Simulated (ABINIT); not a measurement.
## Completion of the band sum in GW: SiC (Moissanite)

Aim: few bands, with and without a completion of the sum over empty states, for SiC (Moissanite).

Main program and level: ABINIT 10.8.3; PBE and many-body steps on it, plane waves.

**1. The starting structure**

It takes space group P6_3mc (No. 186, hexagonal). Conventional cell: a = 3.076 Å, b = 3.076 Å, c = 5.048 Å, α = 90.00°, β = 90.00°, γ = 120.00°. Nearest to Si lie 4 C at 1.87 to 1.94 Å. Nearest to C lie 4 Si at 1.87 to 1.94 Å. Farther neighbours are not listed.

The cell and positions come from the Crystallography Open Database and are kept as given unless a step says otherwise.

**2. Empty states on the mesh, 6×6×4 mesh, 188 bands**

This step: ABINIT 10.8.3; DFT, PBE, plane waves, norm-conserving pseudopotentials.

The sums over transitions need many empty states on a uniform mesh; this step solves for them.

run.abi reads:

```
acell 3*1.0 Angstrom
rprim 
  3.075999999976 0.000000000005 0.000000000000
  -1.537999999993 2.663894142018 0.000000000000
  0.000000000000 0.000000000000 5.048000000000
ntypat 2
znucl 14 6
natom 4
typat 1 1 2 2
xred 
  0.333333333333 0.666666666667 0.000000000000
  0.666666666667 0.333333333333 0.500000000000
  0.333333333333 0.666666666667 0.385000000000
  0.666666666667 0.333333333333 0.885000000000
pp_dirpath "pseudos"
pseudos "Si.upf, C.upf"
ecut 37
ngkpt 6 6 4
nshiftk 1
shiftk 0 0 0
kptopt 1
chksymbreak 0
irdden 1
istwfk *1
nband 188
prtvol 0
optdriver 6
gwr_task "HDIAGO"
paral_kgb 0
occopt 1
indata_prefix "in"
outdata_prefix "out"
tmpdata_prefix "tmp"
```

Run with:

```sh
OMP_NUM_THREADS=1 mpirun -n 4 abinit run.abi > log
```

Output:

```text
.Version 10.8.3 of ABINIT. v10.8.2 released Aug 2026.

 Symmetries : space group P6_3 m c (#186); Bravais hP (primitive hexag.)
[... echo of the input left out ...]
== DATASET  1 ==================================================================
-   mpi_nproc: 4, omp_nthreads: 1 (-1 if OMP is not activated)

--- !DatasetInfo
iteration_state: {dtset: 1, }
dimensions: {natom: 4, nkpt: 21, mband: 188, nsppol: 1, nspinor: 1, nspden: 1, mpw: 3018, }
cutoff_energies: {ecut:  37.0, pawecutdg:  -1.0, }
[...]
Indirect band gap semiconductor
 Fundamental gap:     2.329 (eV)
   VBM:     7.139 (eV) at k: [ 0.0000E+00,  0.0000E+00,  0.0000E+00]
   CBM:     9.468 (eV) at k: [ 3.3333E-01,  3.3333E-01,  0.0000E+00]
 Direct gap:         4.083 (eV) at k: [ 5.0000E-01,  0.0000E+00,  0.0000E+00]

== END DATASET(S) ==============================================================
================================================================================

 -outvars: echo values of variables after computation  --------
           etotal      0.0000000000E+00
            nband         188
             nkpt          21
          spgroup         186
 [... the other variables as echoed above ...]

 Calculation completed.
```

It took 1.9 min on 4 MPI ranks of Arm Neoverse V2, shared host; peak memory 2.2 GiB; 7.7 min of CPU time.

This step gave:

```yaml
gap: 2.329 eV
k_of_the_valence_top: 0, 0, 0
k_of_the_conduction_bottom: 0.3333, 0.3333, 0
least_direct_gap: 4.083 eV
k_points_computed: 21
lowest_point_of_the_top_converged_band_above_the_valence_top: 131.0627 eV
```

On this mesh the gap is 2.329 eV.

The density comes from a self-consistent run that is not shown.

**3. Screening, 6×6×4 mesh, 180 bands, screening to 228.6 eV**

The RPA dielectric matrix is built and inverted for each q.

This step: RPA screening on PBE, plane waves, norm-conserving pseudopotentials.

Changes to run.abi since step 2:

```diff
@@ -22,10 +22,11 @@
 chksymbreak 0
-irdden 1
 istwfk *1
-nband 188
-prtvol 0
-optdriver 6
-gwr_task "HDIAGO"
-paral_kgb 0
 occopt 1
+irdwfk 1
+optdriver 3
+nband 180
+ecuteps 8.4
+inclvkb 2
+awtr 1
+symchi 1
 indata_prefix "in"
```

Output:

```text
.Version 10.8.3 of ABINIT. v10.8.2 released Aug 2026.

 Symmetries : space group P6_3 m c (#186); Bravais hP (primitive hexag.)
[... echo of the input left out ...]
== DATASET  1 ==================================================================
-   mpi_nproc: 4, omp_nthreads: 1 (-1 if OMP is not activated)

--- !DatasetInfo
iteration_state: {dtset: 1, }
dimensions: {natom: 4, nkpt: 21, mband: 180, nsppol: 1, nspinor: 1, nspden: 1, mpw: 3018, }
cutoff_energies: {ecut:  37.0, pawecutdg:  -1.0, }
electrons: {nelect:   1.60000000E+01, charge:   0.00000000E+00, occopt:   1.00000000E+00, tsmear:   1.00000000E-02, }

 SCREENING: Calculation of the susceptibility and dielectric matrices

 Based on a program developped by R.W. Godby, V. Olevano, G. Onida, and L. Reining.
 Incorporated in ABINIT by V. Olevano, G.-M. Rignanese, and M. Torrent.
.Using double precision arithmetic ; gwpc =  8

[... cell and pseudopotentials left out ...]
--------------------------------------------------------------------------------

 ==== K-mesh for the wavefunctions ====
 Number of points in the irreducible wedge :    21
[... list of points left out ...]
 Together with 12 symmetry operations and time-reversal symmetry
 yields   144 points in the full Brillouin Zone.

 ==== Q-mesh for the screening function ====
 Number of points in the irreducible wedge :    21
[... list of points left out ...]
 Together with 12 symmetry operations and time-reversal symmetry
 yields   144 points in the full Brillouin Zone.

 setmesh: FFT mesh size selected  =    24x   24x   40
          total number of points  =        23040

 vcoul_init : cutoff-mode = AUXILIARY_FUNCTION
 q-points for optical limit:   1
     1)      0.000010    0.000020    0.000030

- screening: taking advantage of time-reversal symmetry
- Maximum band index for partially occupied states nbvw = 8
- Remaining bands to be divided among processors   nbcw = 172
- Number of bands treated by each node ~43

 Number of electrons calculated from density =   16.0000; Expected =   16.0000
 average of density, n =  0.057319
 r_s =    1.6089
 omega_plasma =   23.0944 [eV]

 calculating chi0 at frequencies [eV] :
  1    0.000000E+00    0.000000E+00
  2    0.000000E+00    2.309436E+01

--------------------------------------------------------------------------------
  q-point number  1        q = ( 0.000000, 0.000000, 0.000000) [r.l.u.]
--------------------------------------------------------------------------------
[... chi0 elements left out ...]
 For q-point:  0.000010 0.000020 0.000030
  dielectric constant =   6.8425
  dielectric constant without local fields =   7.4944

  Average fulfillment of the sum rule on Im[epsilon] for q-point    1 :     91.89  [%]
[... wings left out ...]
  q-point number  2        q = ( 0.166667, 0.000000, 0.000000) [r.l.u.]
--------------------------------------------------------------------------------
[... chi0 elements left out ...]
  Average fulfillment of the sum rule on Im[epsilon] for q-point    2 :     95.03  [%]

 [... 19 further q-points ...]
```

Run time: 4.6 min. Hardware: 4 MPI ranks; peak memory 2.1 GiB; 18 min of CPU time.

Numbers from this step:

```
ε∞ with local fields, on this mesh, along the program's q direction : 6.843
the same without local fields                                       : 7.494
plasma frequency                                                    : 23.09 eV
plane waves in the screening matrix                                 : 313
```

Local fields lower ε∞ by 9 %.

**4. 180 bands**

The self-energy is evaluated for the states that the input lists, and the levels follow from it, in one-shot runs by the linearised quasiparticle equation.

This step: G0W0 on PBE, plane waves, norm-conserving pseudopotentials.

Changes to run.abi since step 3:

```diff
@@ -25,8 +25,19 @@
 irdwfk 1
-optdriver 3
+optdriver 4
 nband 180
+gwcalctyp 0
+ecutsigx 37
+symsigma 1
+nkptgw 3
+kptgw 
+  0.0000000000 0.0000000000 0.0000000000
+  0.3333333333 0.3333333333 0.0000000000
+  0.5000000000 0.0000000000 0.0000000000
+bdgw 
+  6 10
+  7 10
+  7 10
 ecuteps 8.4
-inclvkb 2
-awtr 1
-symchi 1
+irdscr 1
+ppmodel 1
 indata_prefix "in"
```

Output:

```text
.Version 10.8.3 of ABINIT. v10.8.2 released Aug 2026.

 Symmetries : space group P6_3 m c (#186); Bravais hP (primitive hexag.)
[... echo of the input left out ...]
== DATASET  1 ==================================================================
-   mpi_nproc: 4, omp_nthreads: 1 (-1 if OMP is not activated)

--- !DatasetInfo
iteration_state: {dtset: 1, }
dimensions: {natom: 4, nkpt: 21, mband: 180, nsppol: 1, nspinor: 1, nspden: 1, mpw: 3018, }
cutoff_energies: {ecut:  37.0, pawecutdg:  -1.0, }
electrons: {nelect:   1.60000000E+01, charge:   0.00000000E+00, occopt:   1.00000000E+00, tsmear:   1.00000000E-02, }

 SIGMA: Calculation of the GW corrections

 Based on a program developped by R.W. Godby, V. Olevano, G. Onida, and L. Reining.
 Incorporated in ABINIT by V. Olevano, G.-M. Rignanese, and M. Torrent.
.Using double precision arithmetic ; gwpc =  8

[... cell and pseudopotentials left out ...]
--------------------------------------------------------------------------------

 ==== K-mesh for the wavefunctions ====
 Number of points in the irreducible wedge :    21
[... list of points left out ...]
 Together with 12 symmetry operations and time-reversal symmetry
 yields   144 points in the full Brillouin Zone.

 ==== Q-mesh for screening function ====
 Number of points in the irreducible wedge :    21
[... list of points left out ...]
 Together with 12 symmetry operations and time-reversal symmetry
 yields   144 points in the full Brillouin Zone.

 vcoul_init : cutoff-mode = AUXILIARY_FUNCTION
 q-points for optical limit:   1
     1)      0.000010    0.000020    0.000030
 setmesh: FFT mesh size selected  =    27x   27x   54
          total number of points  =        39366

 Number of electrons calculated from density =   16.0000; Expected =   16.0000
 average of density, n =  0.057319
 r_s =    1.6089
 omega_plasma =   23.0944 [eV]

 === KS Band Gaps ===
  >>>> For spin  1
   Minimum direct gap =   4.0829 [eV], located at k-point      :   0.5000  0.0000  0.0000
   Fundamental gap    =   2.3294 [eV], Top of valence bands at :   0.0000  0.0000  0.0000
                                       Bottom of conduction at :   0.3333  0.3333  0.0000
 SIGMA fundamental parameters:
 PLASMON POLE MODEL  1
 number of plane-waves for SigmaX                 2997
 number of plane-waves for SigmaC and W            313
 number of plane-waves for wavefunctions          2997
 number of bands                                   180
 number of independent spin polarizations            1
 number of spinorial components                      1
 number of k-points in IBZ                          21
 number of q-points in IBZ                          21
 number of symmetry operations                      12
 number of k-points in BZ                          144
 number of q-points in BZ                          144
 number of frequencies for dSigma/dE                 9
 frequency step for dSigma/dE [eV]                0.25
 number of omega for Sigma on real axis              0
 max omega for Sigma on real axis  [eV]           0.00
 zcut for avoiding poles [eV]                     0.10

 EPSILON^-1 parameters (SCR file):
 dimension of the eps^-1 matrix on file            313
 dimension of the eps^-1 matrix used               313
 number of plane-waves for wavefunctions          2997
 number of bands                                   180
 number of q-points in IBZ                          21
 number of frequencies                               2
 number of real frequencies                          1
 number of imag frequencies                          1

 matrix elements of self-energy operator (all in [eV])

 Perturbative Calculation

--- !SelfEnergy_ee
iteration_state: {dtset: 1, }
kpoint     : [   0.000,    0.000,    0.000, ]
spin       : 1
KS_gap     :    4.620
QP_gap     :    5.487
Delta_QP_KS:    0.868
data: !SigmaeeData |
     Band     E0 <VxcDFT>   SigX SigC(E0)      Z dSigC/dE  Sig(E)    E-E0       E
        6   6.864 -15.055 -17.694   1.958   0.792  -0.263 -15.594  -0.539   6.325
        7   6.864 -15.055 -17.694   1.958   0.792  -0.263 -15.594  -0.539   6.325
        8   7.139 -14.882 -17.276   1.750   0.793  -0.261 -15.393  -0.511   6.628
        9  11.758 -12.188  -7.007  -4.738   0.806  -0.241 -11.831   0.357  12.115
       10  13.157 -12.746  -7.214  -5.130   0.793  -0.260 -12.427   0.319  13.477

--- !SelfEnergy_ee
iteration_state: {dtset: 1, }
kpoint     : [   0.333,    0.333,    0.000, ]
spin       : 1
KS_gap     :    6.371
QP_gap     :    7.417
Delta_QP_KS:    1.046
data: !SigmaeeData |
     Band     E0 <VxcDFT>   SigX SigC(E0)      Z dSigC/dE  Sig(E)    E-E0       E
        7   3.097 -12.979 -16.874   2.783   0.781  -0.280 -13.848  -0.869   2.228
[...]
--- !SelfEnergy_ee
iteration_state: {dtset: 1, }
kpoint     : [   0.500,    0.000,    0.000, ]
spin       : 1
KS_gap     :    4.083
QP_gap     :    5.014
Delta_QP_KS:    0.931
data: !SigmaeeData |
     Band     E0 <VxcDFT>   SigX SigC(E0)      Z dSigC/dE  Sig(E)    E-E0       E
[...]
8   5.651 -14.535 -17.688   2.273   0.789  -0.268 -15.229  -0.695   4.956
        9   9.734 -10.592  -6.058  -4.247   0.821  -0.218 -10.356   0.236   9.970
       10  11.338 -11.767  -6.941  -4.365   0.809  -0.236 -11.394   0.374  11.711

== END DATASET(S) ==============================================================
================================================================================

 -outvars: echo values of variables after computation  --------
           etotal      0.0000000000E+00
            nband         180
             nkpt          21
          spgroup         186
 [... the other variables as echoed above ...]

 Calculation completed.
```

Elapsed: 70 s, on 4 MPI ranks; peak memory 2.3 GiB.

This step gave:

| Item | Value |
| --- | --- |
| G0W0 gap on the points computed | 3.018 eV |
| starting gap on the mesh | 2.329 eV |
| k of the valence top | 0, 0, 0 |
| k of the conduction bottom | 0.3333, 0.3333, 0 |
| Z at the valence top | 0.793 |
| Z at the conduction bottom | 0.825 |
| least direct G0W0 gap on the computed points | 5.014 eV |

The gap on the mesh goes from 2.33 eV to 3.02 eV, a correction of +0.69 eV.

**5. Screening, 6×6×4 mesh, 23 bands, screening to 228.6 eV**

This step: RPA screening on PBE, plane waves, norm-conserving pseudopotentials.

Changes to run.abi since step 4:

```diff
@@ -25,19 +25,8 @@
 irdwfk 1
-optdriver 4
-nband 180
-gwcalctyp 0
-ecutsigx 37
-symsigma 1
-nkptgw 3
-kptgw 
-  0.0000000000 0.0000000000 0.0000000000
-  0.3333333333 0.3333333333 0.0000000000
-  0.5000000000 0.0000000000 0.0000000000
-bdgw 
-  6 10
-  7 10
-  7 10
+optdriver 3
+nband 23
 ecuteps 8.4
-irdscr 1
-ppmodel 1
+inclvkb 2
+awtr 1
+symchi 1
 indata_prefix "in"
```

Output:

```text
.Version 10.8.3 of ABINIT. v10.8.2 released Aug 2026.

 Symmetries : space group P6_3 m c (#186); Bravais hP (primitive hexag.)
[... echo of the input left out ...]
== DATASET  1 ==================================================================
-   mpi_nproc: 4, omp_nthreads: 1 (-1 if OMP is not activated)

--- !DatasetInfo
iteration_state: {dtset: 1, }
dimensions: {natom: 4, nkpt: 21, mband: 23, nsppol: 1, nspinor: 1, nspden: 1, mpw: 3018, }
cutoff_energies: {ecut:  37.0, pawecutdg:  -1.0, }
electrons: {nelect:   1.60000000E+01, charge:   0.00000000E+00, occopt:   1.00000000E+00, tsmear:   1.00000000E-02, }

 SCREENING: Calculation of the susceptibility and dielectric matrices

 Based on a program developped by R.W. Godby, V. Olevano, G. Onida, and L. Reining.
 Incorporated in ABINIT by V. Olevano, G.-M. Rignanese, and M. Torrent.
.Using double precision arithmetic ; gwpc =  8

[... cell and pseudopotentials left out ...]
--------------------------------------------------------------------------------

 ==== K-mesh for the wavefunctions ====
 Number of points in the irreducible wedge :    21
[... list of points left out ...]
 Together with 12 symmetry operations and time-reversal symmetry
 yields   144 points in the full Brillouin Zone.

 ==== Q-mesh for the screening function ====
 Number of points in the irreducible wedge :    21
[... list of points left out ...]
 Together with 12 symmetry operations and time-reversal symmetry
 yields   144 points in the full Brillouin Zone.

 setmesh: FFT mesh size selected  =    24x   24x   40
          total number of points  =        23040

 vcoul_init : cutoff-mode = AUXILIARY_FUNCTION
 q-points for optical limit:   1
     1)      0.000010    0.000020    0.000030

- screening: taking advantage of time-reversal symmetry
- Maximum band index for partially occupied states nbvw = 8
- Remaining bands to be divided among processors   nbcw = 15
- Number of bands treated by each node ~3

 Number of electrons calculated from density =   16.0000; Expected =   16.0000
 average of density, n =  0.057319
 r_s =    1.6089
 omega_plasma =   23.0944 [eV]

 calculating chi0 at frequencies [eV] :
  1    0.000000E+00    0.000000E+00
  2    0.000000E+00    2.309436E+01

--------------------------------------------------------------------------------
  q-point number  1        q = ( 0.000000, 0.000000, 0.000000) [r.l.u.]
--------------------------------------------------------------------------------
[... chi0 elements left out ...]
 For q-point:  0.000010 0.000020 0.000030
  dielectric constant =   6.8039
  dielectric constant without local fields =   7.4439

  Average fulfillment of the sum rule on Im[epsilon] for q-point    1 :     37.32  [%]
[... wings left out ...]
  q-point number  2        q = ( 0.166667, 0.000000, 0.000000) [r.l.u.]
--------------------------------------------------------------------------------
[... chi0 elements left out ...]
  Average fulfillment of the sum rule on Im[epsilon] for q-point    2 :     67.87  [%]

 [... 19 further q-points ...]
```

Elapsed: 28 s, on 4 MPI ranks; peak memory 0.76 GiB.

This step gave:

- ε∞ with local fields, on this mesh, along the program's q direction: 6.804
- the same without local fields: 7.444
- plasma frequency: 23.09 eV
- plane waves in the screening matrix: 313

(Part 1 of 2 ends here.)

[Paths, hosts, dates, memory and timing lines, banners, echoed tables and standing remarks are left out of the program output.]

[Logs are printed without paths, hosts, clocks, repeated set-up lines and the standing remarks that a program may print on its own settings, such as how far it seeks lower states.]

[Runs of the session that timed out or met a known fault of the program may be left out.]

[Hosts, paths, dates, database ids (printed as entryN), source tags and the programs' standing remarks are cut or masked in the printed files.]

[G0W0 gaps are taken among the corrected bands and points alone; a level outside them can change the order at an edge.]

[Where the unnamed code stands beside ABINIT at settings called matched, ABINIT's density can come from a denser mesh and the files from another edition; pairs whose starting gaps differed by over 0.03 eV were left out, so agreement reads better than it is.]
